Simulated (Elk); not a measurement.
**Electronic structure of magnetic BaVO3**

Wanted: the exchange-split electronic structure of BaVO3.

Main program and level: Elk 11.2.3 (patched build); PBE with U = 4.10 eV, J = 0.90 eV on V d; all-electron APW+lo, Dirac cores, scalar-relativistic bands.

**1. Starting point**

Symmetry: Pm-3m, No. 221, cubic system. Conventional cell: a = 3.982 Å, b = 3.982 Å, c = 3.982 Å, α = 90.00°, β = 90.00°, γ = 90.00°. Nearest to Ba lie 12 O at 2.82 Å. Nearest to V lie 6 O at 1.99 Å. O has 2 V at 1.99 Å and 4 Ba at 2.82 Å nearest. Farther neighbours and most contacts between anions are not listed.

The cell comes from a database of computed structures and need not be the stable phase.

**2. The magnetic state**

Bands and densities of states are read from a converged potential, so the magnetic state comes first.

This is the lowest of the starts that converged (ferro +).

The last three numbers of an atom's line are a seed field in its sphere. It points against the wanted moment and shrinks by the factor reducebf each loop.

elk.in

```
tasks
  0
  33
  73

xctype
  20

rgkmax
  7.0

nempty
  12

swidth
  0.005

reducebf
  0.6

epsengy
  1e-05

maxscl
  100

lmaxi
  3

spinpol
  .true.

sppath
  './'

avec
  7.52580594543 0.00000000000 0.00000000000
  0.00000000000 7.52580594543 0.00000000000
  0.00000000000 0.00000000000 7.52580594543

atoms
  3
  'Ba.in'
  1
  0.0000000000 0.0000000000 0.0000000000   0.000000 0.000000 0.000000
  'V.in'
  1
  0.5000000000 0.5000000000 0.5000000000   0.000000 0.000000 -0.200000
  'O.in'
  3
  0.5000000000 0.0000000000 0.5000000000   0.000000 0.000000 0.000000
  0.0000000000 0.5000000000 0.5000000000   0.000000 0.000000 0.000000
  0.5000000000 0.5000000000 0.0000000000   0.000000 0.000000 0.000000

ngridk
  6 6 6

dft+u
  1 1
  2 2 0.150672 0.033074

plot3d
  0 0 0
  1 0 0
  0 1 0
  0 0 1
  20 20 20
```

The run is started by

```bash
> OMP_NUM_THREADS=4 elk
```

Numbers of over 12 decimals in the logs are rounded to 6 here.

Output:

```text
Warning(gndstate): forces or DFT+U at lmaxo under 8 : 6
  [figures from our tests cut]: type lmaxo 8 and lmaxapw 10

--- INFO.OUT ---
┌─────────────────────────┐
│ Elk code version 11.2.3 │
└─────────────────────────┘

All units are atomic (Hartree, Bohr, etc.)

┌─────────────────────────────────────────────────┐
│ Ground-state run starting from atomic densities │
└─────────────────────────────────────────────────┘

Lattice vectors :
   7.525805945       0.000000000       0.000000000
   0.000000000       7.525805945       0.000000000
   0.000000000       0.000000000       7.525805945

Species : 1 (Ba)
 parameters loaded from : Ba.in
 name : barium
 nuclear charge    :   -56.00000000
 electronic charge :    56.00000000
 atomic mass :    250331.8071
 muffin-tin radius :    2.800000000
 number of radial points in muffin-tin :   1393
 inner part over the whole radius :   0.9950032293E-02
 number on inner part of muffin-tin    :    996
 approximate nuclear radius :   0.9171481901E-04
 number of mesh points to nuclear radius :    504
 atomic positions (lattice), magnetic fields (Cartesian) :
  1 :   0.00000000  0.00000000  0.00000000    0.00000000  0.00000000  0.00000000

Species : 2 (V)
 parameters loaded from : V.in
 name : vanadium
 nuclear charge    :   -23.00000000
 electronic charge :    23.00000000
 atomic mass :    92860.67382
 muffin-tin radius :    2.121658842
 number of radial points in muffin-tin :    993
 inner part over the whole radius :   0.9973880535E-02
 number on inner part of muffin-tin    :    697
 approximate nuclear radius :   0.6897515165E-04
 number of mesh points to nuclear radius :    329
 atomic positions (lattice), magnetic fields (Cartesian) :
  1 :   0.50000000  0.50000000  0.50000000    0.00000000  0.00000000 -0.20000000

Species : 3 (O)
 parameters loaded from : O.in
 name : oxygen
 nuclear charge    :   -8.000000000
 electronic charge :    8.000000000
 atomic mass :    29165.12205
 muffin-tin radius :    1.591244131
 number of radial points in muffin-tin :    593
 inner part over the whole radius :   0.9850562725E-02
 number on inner part of muffin-tin    :    406
 approximate nuclear radius :   0.5115538663E-04
 number of mesh points to nuclear radius :    174
 atomic positions (lattice), magnetic fields (Cartesian) :
  1 :   0.50000000  0.00000000  0.50000000    0.00000000  0.00000000  0.00000000
  2 :   0.00000000  0.50000000  0.50000000    0.00000000  0.00000000  0.00000000
  3 :   0.50000000  0.50000000  0.00000000    0.00000000  0.00000000  0.00000000

Total number of atoms per unit cell :    5
Total muffin-tin volume :    182.5888571
 ratio of muffin-tin to unit cell volume :   0.4283662269

Spin treatment :
 spin-polarised
 global magnetic field (Cartesian) :    0.000000000       0.000000000       0.000000000
 collinear magnetisation in z-direction

Number of Bravais lattice symmetries :   48
Number of crystal symmetries         :   48
Crystal has inversion symmetry
Real symmetric eigensolver will be used

k-point grid :      6     6     6
k-point offset :    0.000000000       0.000000000       0.000000000
k-point set is reduced with full crystal symmetry group
Total number of k-points :       20

Muffin-tin radius times maximum |G+k| :    7.000000000
 using average radius
Maximum |G+k| for APW functions       :    3.609962626
Maximum (1/2)|G+k|²                   :    6.515915079
Maximum |G| for potential and density :    12.00000000
Constant for pseudocharge density :    8
 order of it for each species :   15  15  15
 order of it for pair densities of each species (exact exchange by exxq0 0: 15) :   15  12   5
Radial integration step length :    1

G-vector grid sizes :     30    30    30
Number of G-vectors :    12533

Maximum angular momentum used for
 APW functions            :    8
 outer part of muffin-tin :    6
 inner part of muffin-tin :    3

Number of empty states         :     60
Total number of valence states :    172
Total number of core states    :     52

Third-order local-orbitals added for an l without core states : T
Total number of local-orbitals :     60

Exchange-correlation functional :     20     0     0
 Perdew-Burke-Ernzerhof, Phys. Rev. Lett. 77, 3865 (1996)
 gradient requirement :    1
 generalised gradient approximation (GGA)

DFT+U calculation
 fully localised limit (FLL)
 see Phys. Rev. B 52, R5467 (1995)
 species : 2 (V), l = 2, U =   0.15067200, J =   0.03307400

Smearing type :    3
 Fermi-Dirac
Smearing width :   0.5000000000E-02
Effective electronic temperature (K) :    1578.875124

Mixing type :    3
 Broyden mixing, J. Phys. A: Math. Gen. 17, L317 (1984)

Kohn-Sham potential initialised from atomic data

┌──────────────────────────────┐
│ Self-consistent loop started │
└──────────────────────────────┘

┌─────────────────┐
│ Loop number : 1 │
└─────────────────┘

Energies :
 Fermi                       :     0.216154
 sum of occupied eigenvalues :     -5679.9525283583
 electron kinetic            :      9870.5380026683
 core electron kinetic       :      9474.6262506233
 Coulomb                     :     -18916.386664598
 Coulomb potential           :     -15194.964917632
 nuclear-nuclear             :     -990.23680940208
 electron-nuclear            :     -20677.313131338
 Hartree                     :      2751.1632761423
 Madelung                    :     -11318.904205782
 xc potential                :     -355.48905528636
 xc effective B-field        :    -0.21488988678728E-01
 external B-field            :      0.000000
 exchange                    :     -264.82922580924
 correlation                 :     -4.895817
 DFT+U                       :     0.20576710497624E-01
 electron entropic           :    -0.38908084864946E-02
 total energy                :     -9315.5570192915
 (external B-field energy excluded from total)

Density of states at Fermi energy :    46.73783357
 (states/Hartree/unit cell)

Estimated indirect band gap :   0.1170416967E-01
 from k-point 13 to k-point 3
Estimated direct band gap   :   0.1801169815E-01
 at k-point 12

Charges :
 core                        :    52.00000000
 valence                     :    51.00000000
 interstitial                :    6.682007427
 muffin-tins (core leakage)
  species : 1 (Ba)
   atom 1                    :    53.60869468     (  0.5244594242E-05)
  species : 2 (V)
   atom 1                    :    19.78409518     ( -0.2121583549E-06)
  species : 3 (O)
   atom 1                    :    7.641734239     ( -0.1504240772E-06)
   atom 2                    :    7.641734239     ( -0.1504240772E-06)
   atom 3                    :    7.641734239     ( -0.1504240772E-06)
 total in muffin-tins        :    96.31799257
 total calculated charge     :    102.9995083
 total charge                :    103.0000000
 error                       :   0.4917158464E-03

Moments :
 interstitial                :   0.1688950406
 muffin-tins
  species : 1 (Ba)
   atom 1                    :   0.1015636479E-01
  species : 2 (V)
   atom 1                    :   0.8631647195
  species : 3 (O)
   atom 1                    :  -0.1530183527E-01
   atom 2                    :  -0.1530183527E-01
   atom 3                    :  -0.1530183527E-01
 total in muffin-tins        :   0.8274155784
 total moment                :   0.9963106190

[... earlier loops left out ...]

┌──────────────────┐
│ Loop number : 26 │
└──────────────────┘

Energies :
 Fermi                       :     0.315227
 sum of occupied eigenvalues :     -5666.2037842902
 electron kinetic            :      9872.9631088671
 core electron kinetic       :      9474.0700715846
 Coulomb                     :     -18918.141815428
 Coulomb potential           :     -15188.156707698
 nuclear-nuclear             :     -990.23680940208
 electron-nuclear            :     -20687.327177284
 Hartree                     :      2759.4221712580
 Madelung                    :     -11324.063461580
 xc potential                :     -350.97658293297
 xc effective B-field        :    -0.33602602357296E-01
 external B-field            :      0.000000
 exchange                    :     -264.56400797585
 correlation                 :     -4.916675
 DFT+U                       :     0.47039591373339E-01
 electron entropic           :    -0.37741015015826E-02
 total energy                :     -9314.6161241924
 (external B-field energy excluded from total)

Density of states at Fermi energy :    45.00708706
 (states/Hartree/unit cell)

Estimated indirect band gap :   0.1524858032E-01
 from k-point 13 to k-point 8
Estimated direct band gap   :   0.1874260422E-01
 at k-point 12

Charges :
 core                        :    52.00000000
 valence                     :    51.00000000
 interstitial                :    7.052896894
 muffin-tins (core leakage)
  species : 1 (Ba)
   atom 1                    :    53.80035719     (  0.5092600844E-05)
  species : 2 (V)
   atom 1                    :    20.78345613     ( -0.2123381009E-06)
  species : 3 (O)
   atom 1                    :    7.121096596     ( -0.1469017055E-06)
   atom 2                    :    7.121096596     ( -0.1469017055E-06)
   atom 3                    :    7.121096596     ( -0.1469017055E-06)
 total in muffin-tins        :    95.94710311
 total calculated charge     :    102.9997221
 total charge                :    103.0000000
 error                       :   0.2779063095E-03

Moments :
 interstitial                :   0.1087659538
 muffin-tins
  species : 1 (Ba)
   atom 1                    :  -0.5822957266E-02
  species : 2 (V)
   atom 1                    :    1.097421521
  species : 3 (O)
   atom 1                    :  -0.6682589926E-01
   atom 2                    :  -0.6682589926E-01
   atom 3                    :  -0.6682589926E-01
 total in muffin-tins        :   0.8911208662
 total moment                :   0.9998868200

┌──────────────────────────────┐
│ Self-consistent loop stopped │
└──────────────────────────────┘

Warning : forces or DFT+U at lmaxo under 8 : 6

Wrote STATE.OUT
```

Run time: 3 min. Hardware: 4 threads of Arm Neoverse V2, shared host; peak memory 0.52 GiB; 11 min of CPU time.

Spin moment in the muffin-tin sphere by atom:

| atom | spin moment in the muffin-tin sphere (μB) |
| --- | --- |
| Ba1 | -0.01 |
| V2 | 1.10 |
| O3 | -0.07 |
| O4 | -0.07 |
| O5 | -0.07 |

This step gave:

```yaml
density_of_states_at_the_fermi_level: 1.654 states/eV/cell
moment_between_the_spheres: 0.1088 μB
magnetization: 0.9999 μB
final_state: ferromagnetic
```

**3. Bands and density of states**

The potential is kept. Point names follow a standard table for this cell's lattice and can differ from other conventions. The density of states is interpolated from the levels on the mesh (so its value at the Fermi level can differ from the smeared one of the ground-state run), and the bands are solved anew along a path of special points.

Edit elk.in of step 2 so:

```diff
@@ -1,5 +1,5 @@
 tasks
-  0
-  33
-  73
+  10
+  20
+  15
 
@@ -47,3 +47,3 @@
   1
-  0.5000000000 0.5000000000 0.5000000000   0.000000 0.000000 -0.200000
+  0.5000000000 0.5000000000 0.5000000000   0.000000 0.000000 -0.000200
   'O.in'
@@ -61,7 +61,14 @@
 
-plot3d
-  0 0 0
-  1 0 0
-  0 1 0
-  0 0 1
-  20 20 20
+wplot
+  300 60 1
+  -0.35000 0.25000
+
+plot1d
+  7 84
+  0.00000000 0.00000000 0.00000000
+  0.00000000 0.50000000 0.00000000
+  0.50000000 0.50000000 0.00000000
+  0.00000000 0.00000000 0.00000000
+  0.50000000 0.50000000 0.50000000
+  0.00000000 0.50000000 0.00000000
+  0.50000000 0.50000000 0.50000000
```

The run is started by

```bash
> OMP_NUM_THREADS=4 elk
```

Output:

```text
┌─────────────────────────────────┐
│ Elk code version 11.2.3 started │
└─────────────────────────────────┘

Info(readinput): the functional depends on the density's gradient
 muffin-tin radial points multiplied by    2.00000
 (not where nrmtscf is given)

┌───────────────────┐
│ Current task : 10 │
└───────────────────┘
Info(checkmt): changed muffin-tin radius of species 2 (V) from   2.4000 to   2.1217
Info(checkmt): changed muffin-tin radius of species 3 (O) from   1.8000 to   1.5912

Info(writedos):
 Total density of states written to TDOS.OUT

 Partial density of states written to PDOS_Sss_Aaaaa.OUT
 for all species and atoms

 Spin-quantisation axis :    0.000000000       0.000000000       1.000000000

 Eigenvalues of a random matrix symmetrised with the site
 symmetries in the Yₗₘ basis written to ELMIREP.OUT for all
 species and atoms. Degenerate eigenvalues correspond to
 irreducible representations of each site symmetry group

 Interstitial density of states written to IDOS.OUT

 Fermi energy is at zero in plots

 DOS units are states/Hartree/unit cell

┌───────────────────┐
│ Current task : 20 │
└───────────────────┘

Info(bandstr):
 Band structure plot written to BAND.OUT

 Fermi energy is at zero in plot

 Vertex location lines written to BANDLINES.OUT

┌───────────────────┐
│ Current task : 15 │
└───────────────────┘

Info(writelsj):
 muffin-tin L, S and J expectation values written to LSJ.OUT

┌──────────────────┐
│ Elk code stopped │
└──────────────────┘
```

Elapsed: 67 s, on 4 threads; peak memory 0.83 GiB.

The electronic bands at the labelled points (eV, zero at the Fermi level; # counts the bands kept):

| point | up #9 | up #10 | up #11 | up #12 | down #9 | down #10 | down #11 | down #12 |
| --- | --- | --- | --- | --- | --- | --- | --- | --- |
| Γ | -1.50 | -1.40 | -1.40 | -1.40 | -1.61 | 0.99 | 0.99 | 0.99 |
| 0.45 of the way | -1.91 | -1.38 | -0.33 | -0.33 | -1.91 | 1.05 | 1.71 | 1.71 |
| X | -2.16 | -1.34 | 0.46 | 0.46 | -2.26 | 1.13 | 1.98 | 2.51 |
| 0.45 of the way | -1.99 | -0.38 | 0.42 | 0.44 | -2.03 | 1.78 | 2.52 | 2.55 |
| M | -1.40 | 0.38 | 0.38 | 0.63 | -1.54 | 2.53 | 2.53 | 2.76 |
| halfway | -1.82 | -0.29 | -0.21 | -0.03 | -1.93 | 1.79 | 1.90 | 2.13 |
| Γ | -1.50 | -1.40 | -1.40 | -1.40 | -1.61 | 0.99 | 0.99 | 0.99 |
| halfway | -1.95 | 0.02 | 0.13 | 0.13 | -2.08 | 2.23 | 2.23 | 2.23 |
| R | -1.33 | 1.00 | 1.00 | 1.00 | -1.47 | 3.15 | 3.15 | 3.15 |
| halfway | -1.88 | 0.20 | 0.54 | 0.60 | -1.96 | 2.32 | 2.72 | 2.74 |
| X | -2.16 | -1.34 | 0.46 | 0.46 | -2.26 | 1.13 | 1.98 | 2.51 |
| 0.53 of the way | -1.80 | 0.30 | 0.57 | 0.63 | -1.89 | 2.42 | 2.76 | 2.77 |
| R | -1.33 | 1.00 | 1.00 | 1.00 | -1.47 | 3.15 | 3.15 | 3.15 |

The density of states has structure finer than the step of the table below, so its rows give means over 0.5 eV, whole bins alone (the curve runs from -9.52 to 6.75 eV). Peaks (eV: height): up -4.41: 4.40, -4.03: 3.78, -2.29: 4.63, 0.38: 4.08; down -4.24: 4.08, -3.65: 4.13, -2.34: 4.37, 2.50: 3.94; Ba1 p up -4.41: 0.114, -4.03: 0.278, -2.23: 0.101; Ba1 p down -4.19: 0.125, -3.65: 0.318, -2.34: 0.104; V2 d up -5.06: 0.732, -4.03: 0.791, 0.38: 2.72, 2.39: 0.635.

Density of states against energy, zero at the Fermi level; means over each step; 7 of 8 lines; values in states/eV/cell:

| energy (eV) | up | down | Ba1 p up | Ba1 p down | V2 d up | V2 d down | O3 p up |
| --- | --- | --- | --- | --- | --- | --- | --- |
| -7.0 | 0 | 0 | 0 | 0 | 0 | 0 | 0 |
| -6.5 | 0.0229 | 0.00326 | 8.6e-7 | 0 | 3.8e-4 | 3.8e-5 | 0.00392 |
| -6.0 | 0.779 | 0.547 | 6.3e-4 | 2.8e-4 | 0.0639 | 0.0364 | 0.133 |
| -5.5 | 1.05 | 1.09 | 0.00486 | 0.00357 | 0.150 | 0.120 | 0.177 |
| -5.0 | 2.25 | 1.91 | 0.0249 | 0.0186 | 0.481 | 0.368 | 0.362 |
| -4.5 | 2.95 | 2.56 | 0.0760 | 0.0455 | 0.362 | 0.221 | 0.499 |
| -4.0 | 2.66 | 1.82 | 0.151 | 0.0644 | 0.497 | 0.125 | 0.390 |
| -3.5 | 1.34 | 2.60 | 0.0344 | 0.146 | 0.233 | 0.207 | 0.219 |
| -3.0 | 0.930 | 1.48 | 0.00936 | 0.0253 | 0.0728 | 0.0612 | 0.177 |
| -2.5 | 2.31 | 2.73 | 0.0406 | 0.0553 | 0.115 | 0.0523 | 0.493 |
| -2.0 | 2.81 | 2.73 | 0.0677 | 0.0649 | 0.100 | 0.0483 | 0.626 |
| -1.5 | 0.907 | 0.527 | 0.00609 | 0.00299 | 0.0227 | 0.00131 | 0.217 |
| -1.0 | 0.311 | 0 | 4.1e-4 | 0 | 0.220 | 0 | 0.0135 |
| -0.5 | 0.929 | 0 | 0.00245 | 0 | 0.602 | 0 | 0.0607 |
| 0.0 | 1.74 | 0 | 0.00562 | 0 | 1.14 | 0 | 0.122 |
| 0.5 | 2.80 | 0 | 0.0145 | 0 | 1.88 | 0 | 0.190 |
| 1.0 | 0.205 | 0.0949 | 0.00276 | 0 | 0.139 | 0.0730 | 0.0144 |
| 1.5 | 0.0754 | 0.885 | 0 | 2.9e-4 | 0.0666 | 0.671 | 3.6e-4 |
| 2.0 | 0.530 | 1.56 | 5.3e-5 | 0.00105 | 0.442 | 1.20 | 0.00937 |
| 2.5 | 0.760 | 3.47 | 1.0e-4 | 0.00373 | 0.592 | 2.69 | 0.0241 |
| 3.0 | 0.535 | 1.53 | 1.0e-4 | 0.00220 | 0.393 | 1.19 | 0.0245 |
| 3.5 | 0.533 | 0.511 | 2.1e-4 | 1.0e-4 | 0.372 | 0.377 | 0.0308 |
| 4.0 | 0.571 | 0.609 | 2.3e-4 | 2.7e-4 | 0.378 | 0.422 | 0.0394 |
| 4.5 | 0.723 | 0.719 | 4.5e-4 | 5.4e-4 | 0.400 | 0.410 | 0.0531 |
| 5.0 | 0.611 | 0.816 | 0.00101 | 0.00110 | 0.250 | 0.395 | 0.0410 |
| 5.5 | 0.401 | 0.557 | 0.00152 | 0.00160 | 0.0103 | 0.116 | 0.0126 |
| 6.0 | 0.835 | 0.806 | 0.00284 | 0.00282 | 0.00785 | 0.0144 | 0.0287 |

**4. Summary of results**

| Item | Value |
| --- | --- |
| state | ferromagnetic |
| largest moment | 1.10 μB |

**Reading.** Right at the Fermi level (the table gives means over its steps) the density of states is 1.4 states/eV a cell for spin up and 0 for spin down: one channel has a gap there. Within the window shown, the centres of the V2 d states of the two spins lie 1.7 eV apart, a rough measure of the splitting of the spins, to which the U adds. The state is the lowest of the starts that converged; no opposed start was among them. These are Kohn–Sham levels without spin–orbit coupling. With a GGA and lmaxo under 10 this build's totals carry angular errors that reach some ten meV an atom in oxides, so smaller differences are in doubt. Under a U a part-filled d shell can order its orbitals; no such lower state was searched for, and the cell's symmetry can forbid it.

[Logs and program files are shortened in this print: banners, set-up blocks, solver, clock and traceback lines can be left out without a mark of their own.]

[Logs are printed without paths, hosts, clocks, repeated set-up lines and the standing remarks that a program may print on its own settings, such as how far it seeks lower states.]

[Hosts, paths, dates, database ids (printed as entryN), source tags and the programs' standing remarks are cut or masked in the printed files.]

[Where a cell is said to come from a database of computed structures, the database is the Materials Project.]
